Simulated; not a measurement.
## Angle-resolved view of the (100) face of fcc Ag (6-atom slab)

Wanted: the bands by layer, the work function or ionisation potential, and valence spectra of the (100) face of fcc Ag (6-atom slab).

What experiments report for this system:
- Work function, bare Ag(001) substrate: 4.36 eV (photoemission secondary electron cut-off; sputtered and annealed single crystal in UHV). “Tunable Energy Level Alignment in the Multilayers of Carboxylic Acids on Silver”, 2022, arxiv:2204.02141.
- Work function, clean Ag(100) surface: 4.38 eV (secondary electron cutoff, synchrotron photoelectron spectroscopy; single crystal cleaned by Ar+ sputtering and annealing in UHV). “Robust Dipolar Layers between Organic Semiconductors and Silver for Energy-Level Alignment”, 2024, pmc:11009919.
- Work function, clean Ag(100) surface: 4.38 eV (synchrotron photoelectron spectroscopy, secondary electron cut-off; sputtered and annealed single crystal in UHV). “Robust Dipolar Layers between Organic Semiconductors and Silver for Energy-Level Alignment”, 2023, arxiv:2312.08233.

Main program and level: unnamed code; DFT, PBE, plane-wave PAW, default files, scalar-relativistic, in the first sound run; inputs show where later runs differ.

### Step 1. Starting point

The structure is cubic, space group Fm-3m (No. 225). The conventional cell has a = 4.085 Å, b = 4.085 Å, c = 4.085 Å, α = 90.00°, β = 90.00°, γ = 90.00°. Nearest to Ag lie 12 Ag at 2.89 Å.

### Step 2. The crystal that the slab is cut from

The crystal itself, as given and without relaxation, is the reference for what the surface changes.

input.yaml

```yaml
crystal:
  lattice:
    - [0.0, 2.04275, 2.04275]
    - [2.04275, 0.0, 2.04275]
    - [2.04275, 2.04275, 0.0]
  atoms:
    - { symbol: Ag, position: [0.0, 0.0, 0.0] }
kpoints:
  mp_grid: { grid: [16, 16, 16] }
scf:
  occupations: { method: fermi_dirac, width: 0.05 }
  n_extra_bands: 12
hamiltonian:
  xc: pbe
  pseudopotentials: { kind: paw }
output:
  forces: true
  stress: true
  dos:
    projected: true
    de: 0.05
    e_range: [-30, 12]
    nscf_kmesh: { grid: [24, 24, 24] }
```

Started as:

```sh
dft run input.yaml --threads 4 --pin off --max-ram 14336MiB --backend cpu --events-out ev --progress --plain --runs-dir out
```

Numbers of over 12 decimals in the logs are rounded to 6 here.

What it wrote:

```text
scf.n_extra_bands = 12 over 10 filled bands (N_el = 19.0): the run solves 22 bands
Engine: dft, aarch64-unknown-linux-gnu
Pseudopotentials: kind: paw
Pseudopotential: Ag, paw, valence charge 19, recommended cutoff 420 eV (normal), Ag.paw
Functional definition: PBE
  parameter kappa = 0.804
  parameter beta = 0.066725
  exchange = pbe_x(kappa = kappa, mu = beta*pi^2/3)
  correlation = pbe_c(beta = beta)
Crystal: 1 atoms, lattice volume = 17.048 Å³
Basis set: ecut = 420 eV, 331 PW (Γ), exchange–correlation on 40×40×40 points (8 copies of the dense FFT grid, shifted against one another)
Bands: 22, of which v1, the nominal top of the filled ones, is band 10 counted from 1 (9 counted from 0)
Symmetry: 48 space group operations
Space group: Fm-3m (ITA 225), of the structure as read, at distance tolerance 2.6e-5 Å
k-points: 145 of 4096
Non-local potential: Ag, projectors of the file, l = 0: 3, l = 1: 2, l = 2: 2, l = 3: 1
PAW form: soft (Blöchl's): semilocal exchange-correlation on the pseudo side does not see the compensation charge
PAW one-centre angular grid: Ag, 590 points (default); XC on 64 Gauss nodes
Initial density: superposition of atomic densities (neutral atoms: chi_scale 0, normalization atom), corrected by the library's trained network
Initial wavefunctions: pseudopotential atomic-orbital guess
Functional: x = pbe(κ = 0.804, μ = 0.219515), c = pbe(β = 0.066725)
SCF iter   1: F=—  HF=-7590.544897 eV  |F-HF|=—  |Δ(HF+E_count)|=         —  Δρ=1.33e-3  dr2=2.01e-4  ethr=1.77e-3  ⟨swp⟩=5.0  Hψ=14144  notcnv=0  defer=361
preconditioner: auto → none  [metal: Δε(μ)=0.028 eV  Ē_g=28.447 eV  σ=0.050 eV  W_gap=0.14  n_scr=8 (ndim 8)  ℏωp=29.8 eV  f_vac=0.000  D(μ)=0.30/eV (n_scr^D=0)  sad-step TF]
SCF iter   2: F=—  HF=-7590.544843 eV  |F-HF|=—  |Δ(HF+E_count)|=   5.41e-5  Δρ=8.88e-4  dr2=8.19e-5  ethr=1.06e-6  ⟨swp⟩=2.1  Hψ=5125  notcnv=0  defer=581
SCF iter   3: F=—  HF=-7590.544833 eV  |F-HF|=—  |Δ(HF+E_count)|=   9.39e-6  Δρ=5.04e-4  dr2=2.10e-5  ethr=4.31e-7  ⟨swp⟩=1.3  Hψ=2371  notcnv=0  defer=581
SCF iter   4: F=—  HF=-7590.544853 eV  |F-HF|=—  |Δ(HF+E_count)|=   1.94e-5  Δρ=1.02e-4  dr2=1.12e-6  ethr=1.11e-7  ⟨swp⟩=2.0  Hψ=2966  notcnv=0  defer=581
SCF iter   5: F=—  HF=-7590.544853 eV  |F-HF|=—  |Δ(HF+E_count)|=   6.06e-7  Δρ=6.39e-5  dr2=6.57e-7  ethr=5.91e-9  ⟨swp⟩=1.6  Hψ=2447  notcnv=0  defer=581
SCF iter   6: F=—  HF=-7590.544853 eV  |F-HF|=—  |Δ(HF+E_count)|=   1.17e-7  Δρ=3.58e-5  dr2=2.13e-7  ethr=3.46e-9  ⟨swp⟩=1.0  Hψ=2159  notcnv=0  defer=581
SCF iter   7: F=-7590.544853 eV  HF=-7590.544853 eV  |F-HF|=4.38e-8  |Δ(HF+E_count)|=   4.43e-8  Δρ=1.81e-5  dr2=5.50e-8  ethr=5.26e-10  ⟨swp⟩=7.8  Hψ=12972  notcnv=0
SCF 1 converged in 7 iterations: F = -7590.544853 eV  dr2 = 5.50e-8
  greatest PAW one-centre occupation: 1.000 electrons in one spin orbital (limit 2), on the Ag atom at site 0 (counted from 0), in its partial waves of l = 0
NSCF: frozen V_eff on 413 k-points
SCF converged after 7 iterations
Free energy (F): -7590.544853 eV
Harris-Foulkes:  -7590.544853 eV  (|F-HF|=4.38e-8)
Internal energy: -7590.542555 eV  (E = F + TS)
E sigma→0 (E₀):  -7590.543704 eV
Entropy (-TS):   -0.002298 eV (-2.298 meV/atom)
Fermi energy:    17.326842 eV
--- Per-component energies (eV) ---
  E_band       = -233.961321
  E_kinetic    = 527.576520
  E_local      = -2193.490418  (includes V_loc(G=0)·N_el)
  E_nonlocal   = 79.873503
  E_hartree    = 999.303075
  E_xc         = -185.091534
  E_vxc        = -235.211294  (∫ρ·V_xc dr)
  E_paw        = -3901.891091  (= ΣΔE_a)
  E_vpaw       = -411.301318  (= ΣTr[D̂ρ^β])
  E_aug_tail   = 0.000328  (compensation charges beyond the density's cutoff)
  E_ewald      = -2916.822938
  E_smearing   = -0.002298  (= −TS)
  E_closure    = 0.000000  (closes the sum)
  Σ components = -7590.544853   (vs F -7590.544853, Δ=0.00e0)
--- Forces (eV/Å), atoms counted from 1 ---
  atom   1  Ag    -0.00000000     0.00000000    -0.00000000
  max |Σ_I F_I| component: 6.98e-32 eV/Å
--- Stress (GPa, compression-positive) ---
        4.728020       0.000000      -0.000000
        0.000000       4.728020      -0.000000
       -0.000000      -0.000000       4.728020
  P = ⅓ Tr σ = 4.7280 GPa (47.280 kbar)
--- Band table (eV; the first three rows and the last of 145) ---
  k-point 0: bands = [... 6 lower, 12.5824, 12.5824, 13.6217, 13.6217, 33.2546, 36.8360, 36.8360, 36.8360, ... 8 higher]
  k-point 1: bands = [... 6 lower, 12.6165, 12.6165, 13.6086, 13.6086, 33.2797, 35.8458, 36.8920, 36.8920, ... 8 higher]
  k-point 2: bands = [... 6 lower, 12.7010, 12.7010, 13.5871, 13.5871, 32.8327, 34.4059, 37.0235, 37.0235, ... 8 higher]
  k-point 144: bands = [... 6 lower, 12.3062, 13.6280, 14.6307, 23.3262, 23.3262, 24.3590, 25.5572, 39.8880, ... 8 higher]
```

The job ended after 2.7 s (4 threads of Arm Neoverse V1, shared host; peak memory 0.32 GiB).

Reading the cycles: dr2 is the Hartree energy of the density residual (eV), the measure of convergence; HF is the Harris–Foulkes estimate of the energy, which meets the free energy F at convergence.

This step gave:

| Quantity | Value |
| --- | --- |
| free energy | -7590.5449 eV |
| energy at zero smearing | -7590.5437 eV |
| smearing term TS | 0.002298 eV |
| Fermi energy | 17.33 eV |
| symmetry operations | 48 |
| pressure | 4.728 GPa |
| zero of energy | Fermi level |
| share of occupied states in no projected shell | 0.0119 of the occupied states in the window |
| DOS at the Fermi level | 0.2675 states/eV/cell |

This run's widths, added to any smearing of the DOS itself: Gaussian 0.1 eV, Lorentzian 0.2 eV. The intensity by binding energy, zero at the Fermi level; values in % of the maximum within 13 eV:

```tsv
binding energy (eV)	21.2 eV	60 eV	100 eV	1486.7 eV	5414.7 eV
-1.0	0.374	0.374	0.399	0.386	0.442
-0.5	0.507	0.505	0.565	0.535	0.668
0.0	1.30	1.27	1.82	1.55	2.76
0.5	2.31	2.27	3.30	2.79	5.06
1.0	2.88	2.87	3.86	3.35	5.53
1.5	3.76	3.76	4.66	4.20	6.18
2.0	5.42	5.43	6.19	5.80	7.48
2.5	11.2	11.2	11.7	11.4	12.6
3.0	79.7	79.7	79.4	79.6	79.0
3.5	73.1	73.1	72.9	73.0	72.5
4.0	79.2	79.2	79.1	79.2	79.0
4.5	92.2	92.2	92.3	92.3	92.3
5.0	71.4	71.4	71.5	71.4	71.5
5.5	62.1	62.1	62.5	62.3	63.1
6.0	67.7	67.8	69.8	68.7	73.2
6.5	13.0	13.0	14.3	13.7	16.5
7.0	3.01	3.03	3.77	3.38	5.00
7.5	1.54	1.55	1.95	1.74	2.61
8.0	0.976	0.978	1.04	1.01	1.15
8.5	0.691	0.692	0.717	0.704	0.758
9.0	0.520	0.521	0.535	0.528	0.560
```

Maxima picked by a test of local sharpness, so broad peaks and shoulders can be missing; peaks within 0.45 eV of a curve's cut are left out. Valence peaks, by row:

```tsv
photon energy (eV)	binding energy (eV)	height (% of the maximum within 13 eV)	main shell	its share (%)
21.2	5.85	74.81	Ag 4d	99.9
21.2	4.6	100	Ag 4d	99.93
21.2	3.85	82.01	Ag 4d	99.94
21.2	3.1	86.98	Ag 4d	99.97
60	5.85	74.87	Ag 4d	99.82
60	4.6	100	Ag 4d	99.94
60	3.85	82	Ag 4d	99.96
60	3.1	86.99	Ag 4d	99.97
100	5.9	76.62	Ag 4d	96.45
100	4.6	100	Ag 4d	98.96
100	3.85	81.82	Ag 4d	99.2
100	3.1	86.63	Ag 4d	99.41
1487	5.9	75.65	Ag 4d	98.18
1487	4.6	100	Ag 4d	99.46
1487	3.85	81.91	Ag 4d	99.58
1487	3.1	86.81	Ag 4d	99.7
5415	5.9	79.69	Ag 4d	91.18
5415	4.6	100	Ag 4d	97.3
5415	3.85	81.51	Ag 4d	97.91
5415	3.1	86	Ag 4d	98.46
```

The spectra weight each projected shell by its atomic cross section (Dirac–Hartree–Slater) and angular factor, for unpolarised light with the analyser at 60° from the beam. Broadening, on top of any smearing of the DOS itself: a Gaussian of 0.1 eV and a Lorentzian of 0.2 eV plus 0 times the binding energy (full widths), Fermi edge at 300 K. Curves are cut 10 eV under the photon energy, above any shell that the free atom's threshold puts out of reach, or at the lower edge of the window: 9.3 eV at 21.2 eV, 9.3 eV at 60 eV, 9.3 eV at 100 eV, 9.3 eV at 1486.7 eV and 9.3 eV at 5414.7 eV. Dipole terms alone, which is rough above 3 keV; no background, satellites or final-state effects.

Share of each shell in the spectrum's area (%), by photon energy:

```tsv
shell	21.2 eV	60 eV	100 eV	1486.7 eV	5414.7 eV
Ag 5s	0.1	0.1	2.7	1.4	6.7
Ag 4d	99.9	99.8	97.3	98.6	93.1
```

At this lattice the functional leaves a pressure of 4.7 GPa, which widens the bands against the functional's own equilibrium. At the Fermi level the DOS is 0.27 states/eV a cell.

### Step 3. Relaxation

System of this step: Ag. The cell holds 6 atoms: 6 Ag. Its edges and angles: a = 2.889 Å, b = 4.085 Å, c = 23.214 Å, α = 90.0°, β = 90.0°, γ = 135.0°. It derives from Ag. How the cell was made: stoichiometric; both faces alike. Regions: L1, 1 atom (1 Ag); L2, 1 atom (1 Ag); L3, 1 atom (1 Ag); mid, 1 atom (1 Ag); rest, 2 atoms (2 Ag). Vacuum lies along c.

Levels and vacuum steps follow bond lengths, so the atoms are relaxed first. 2 atoms are held to stand for the bulk.

input.yaml

```yaml
crystal:
  lattice:
    - [2.8888847545, 0.0, 0.0]
    - [-2.8888847545, 2.8888847545, 0.0]
    - [0.0, 0.0, 23.21375]
  atoms:
    - { symbol: Ag, position: [1.0, 1.0, 0.719993538] }
    - { symbol: Ag, position: [1.0, 0.5, 0.631996123] }
    - { symbol: Ag, position: [1.0, 1.0, 0.543998708] }
    - { symbol: Ag, position: [1.0, 0.5, 0.456001292] }
    - { symbol: Ag, position: [1.0, 1.0, 0.368003877] }
    - { symbol: Ag, position: [1.0, 0.5, 0.280006462] }
kpoints:
  mp_grid: { grid: [14, 14, 1] }
scf:
  occupations: { method: fermi_dirac, width: 0.05 }
  n_extra_bands: 8
hamiltonian:
  xc: pbe
  pseudopotentials: { kind: paw }
output:
  forces: true
  write_potential: true
  volumetric_format: []
relax:
  f_tol: 0.03
  max_steps: 45
  constraints: [{ sites: [2, 3] }]
```

What it wrote:

```text
[...]
Crystal: 6 atoms, lattice volume = 193.734 Å³
Basis set: ecut = 420 eV, 3769 PW (Γ), exchange–correlation on 40×60×320 points (8 copies of the dense FFT grid, shifted against one another)
Bands: 65, of which v1, the nominal top of the filled ones, is band 57 counted from 1 (56 counted from 0)
Symmetry: 16 space group operations
[...]
k-points: 36 of 196
[...]
SCF iter   1: F=—  HF=-45542.417231 eV  |F-HF|=—  |Δ(HF+E_count)|=         —  Δρ=1.24e-3  dr2=2.44e-2  ethr=1.77e-3  ⟨swp⟩=6.6  Hψ=8763  notcnv=0  defer=7
[...]
SCF iter   6: F=-45542.420027 eV  HF=-45542.420027 eV  |F-HF|=1.08e-7  |Δ(HF+E_count)|=   2.49e-7  Δρ=7.64e-6  dr2=2.12e-7  ethr=4.26e-9  ⟨swp⟩=8.9  Hψ=18551  notcnv=0
SCF 1 converged in 6 iterations: F = -45542.420027 eV  dr2 = 2.12e-7
[...]
relax step   1: F+E_penalty+E_count = -45542.42002689 eV  Δ(F+E_penalty+E_count) = +0.000e0 eV  max|allowed force component| = 1.202e-1 eV/Å  Δτ_max = 0.0000 Å  (6 SCF iters, dr2 threshold 2.25e-5 eV, accepted)
[...]
iter 1 solved again at ethr=5.81e-5 eV; its pass at ethr=3.10e-3 eV (dr2=6.62e-2 eV) is discarded
[...]
SCF iter   7: F=-45542.437632 eV  HF=-45542.437632 eV  |F-HF|=1.56e-8  |Δ(HF+E_count)|=   1.51e-7  Δρ=4.83e-6  dr2=4.98e-8  ethr=5.57e-10  ⟨swp⟩=7.7  Hψ=16761  notcnv=0
SCF 2 converged in 7 iterations: F = -45542.437632 eV  dr2 = 4.98e-8
relax step   2: F+E_penalty+E_count = -45542.43763248 eV  Δ(F+E_penalty+E_count) = -1.761e-2 eV  max|allowed force component| = 7.183e-2 eV/Å  Δτ_max = 0.1740 Å  (7 SCF iters, dr2 threshold 9.03e-7 eV, accepted)
SCF iter   1: F=—  HF=-45542.445517 eV  |F-HF|=—  |Δ(HF+E_count)|=         —  Δρ=2.03e-3  dr2=7.87e-3  ethr=6.57e-5  ⟨swp⟩=4.8  Hψ=5945  notcnv=0  defer=76
[...]
SCF iter   7: F=-45542.442655 eV  HF=-45542.442655 eV  |F-HF|=1.52e-9  |Δ(HF+E_count)|=   1.19e-8  Δρ=2.04e-6  dr2=8.84e-9  ethr=8.77e-11  ⟨swp⟩=9.0  Hψ=15540  notcnv=0
SCF 3 converged in 7 iterations: F = -45542.442655 eV  dr2 = 8.84e-9
relax step   3: F+E_penalty+E_count = -45542.44265539 eV  Δ(F+E_penalty+E_count) = -5.023e-3 eV  max|allowed force component| = 5.778e-3 eV/Å  Δτ_max = 0.0589 Å  (7 SCF iters, accepted)
NSCF: frozen V_eff on 36 k-points
the band table was solved once a step of the walk had ended and its energy, with any forces and stress, was formed, with the checks that follow a solve (10720 applications of the Hamiltonian). They found nothing against the state; the energy, forces and stress were not computed again (output.eigenvalues in the input reference)
WARN: The output density's exchange-correlation potential varies sharply where the density is thin. Do not read a vacuum level from v_tot or v_xc, or from such a field of the output density. On a cell that repeats whose density bears no net charge and no dipole along the vacuum's axis use v_es (v_loc + v_h of the components); under efield.dipole_correction with no amplitude use v_es + v_field, which holds any externa [...]
SCF converged after 7 iterations
Free energy (F): -45542.442655 eV
[...]
Internal energy: -45542.427710 eV  (E = F + TS)
E sigma→0 (E₀):  -45542.435183 eV
Entropy (-TS):   -0.014945 eV (-2.491 meV/atom)
Fermi energy:    7.185099 eV
[...]
--- Forces (eV/Å), atoms counted from 1 ---
  atom   1  Ag    -0.00000000    -0.00000000     0.00296668
  atom   2  Ag    -0.00000000     0.00000000     0.00577752
  atom   3  Ag    -0.00000000     0.00000000     0.23272495
  atom   4  Ag    -0.00000000    -0.00000000    -0.23272495
  atom   5  Ag    -0.00000000    -0.00000000    -0.00577752
  atom   6  Ag    -0.00000000    -0.00000000    -0.00296668
  max |Σ_I F_I| component: 3.25e-17 eV/Å
--- Band table (eV; the first three rows and the last of 36) ---
  k-point 0: bands = [... 53 lower, 4.1041, 4.1879, 4.2195, 4.3440, 4.3440, 5.7611, 7.5026, 8.4390, ... 4 higher]
  k-point 1: bands = [... 53 lower, 4.1629, 4.1742, 4.2013, 4.3490, 4.4293, 5.9675, 7.6786, 8.6648, ... 4 higher]
  k-point 2: bands = [... 53 lower, 4.0669, 4.0930, 4.2485, 4.3324, 4.8561, 6.4427, 8.1501, 9.2653, ... 4 higher]
  k-point 35: bands = [... 53 lower, 4.6925, 9.3473, 9.3473, 10.4835, 10.4835, 11.9387, 11.9387, 13.6978, ... 4 higher]
--- Relaxed structure (3 steps of the walk, 3 accepted, 0 SCFs on fresh bases) ---
  F+E_penalty+E_count = -45542.44265539 eV   max|allowed force component| = 5.778e-3 eV/Å
  atoms:
    - { symbol: Ag, position: [1.0, 1.0, 0.724948] }
    - { symbol: Ag, position: [1.0, 0.5, 0.635297] }
    - { symbol: Ag, position: [1.0, 1.0, 0.543999] }
    - { symbol: Ag, position: [1.0, 0.5, 0.456001] }
    - { symbol: Ag, position: [1.0, 1.0, 0.364703] }
    - { symbol: Ag, position: [1.0, 0.5, 0.275052] }
```

Run time: 17 s. Hardware: 4 threads; peak memory 0.75 GiB; 66 s of CPU time.

Relaxation path:

```tsv
step	energy less that of the first step (eV)	largest force component (eV/Å)
1	0.0000	0.1202
2	-0.0176	0.0718
3	-0.0226	0.0058
```

Forces are held to the 16 operations that the run works with; a distortion that breaks them can't arise in this run.

The atoms that moved most (Å):

```tsv
atom	dx	dy	dz	length
Ag1	0.000	0.000	0.115	0.115
Ag6	0.000	0.000	-0.115	0.115
Ag2	0.000	0.000	0.077	0.077
Ag5	0.000	0.000	-0.077	0.077
```

Final coordinates:

```cif
data_structure
_symmetry_space_group_name_H-M 'P 1'
_symmetry_Int_Tables_number 1
_cell_length_a 2.8889
_cell_length_b 4.0855
_cell_length_c 23.2138
_cell_angle_alpha 90.000
_cell_angle_beta 90.000
_cell_angle_gamma 135.000
_cell_volume 193.73
loop_
_atom_site_label
_atom_site_type_symbol
_atom_site_fract_x
_atom_site_fract_y
_atom_site_fract_z
_atom_site_occupancy
Ag1 Ag 0.00000 0.00000 0.72495 1
Ag2 Ag 0.00000 0.50000 0.63530 1
Ag3 Ag 0.00000 0.00000 0.54400 1
Ag4 Ag 0.00000 0.50000 0.45600 1
Ag5 Ag 0.00000 0.00000 0.36470 1
Ag6 Ag 0.00000 0.50000 0.27505 1
```

Numbers from this step:

```
free energy               : -45542.4427 eV
energy at zero smearing   : -45542.4352 eV
smearing term TS          : 0.01495 eV
Fermi energy              : 7.185 eV
symmetry operations       : 16
work function, upper face : 4.272 eV
work function, lower face : 4.272 eV
```

The relaxation ends 3.8 meV an atom lower, with a largest force component of 0.0058 eV/Å on the free atoms.

(Part 1 of 4 ends here.)

[Logs are printed without paths, hosts, clocks, repeated set-up lines and the standing remarks that a program may print on its own settings, such as how far it seeks lower states.]

[Hosts, paths, dates, database ids (printed as entryN), source tags and the programs' standing remarks are cut or masked in the printed files.]

[Maps of the electrostatic potential energy from the program leave out the sawtooth potential of an applied field or a dipole correction, so their vacuum need not be flat; work functions include it.]
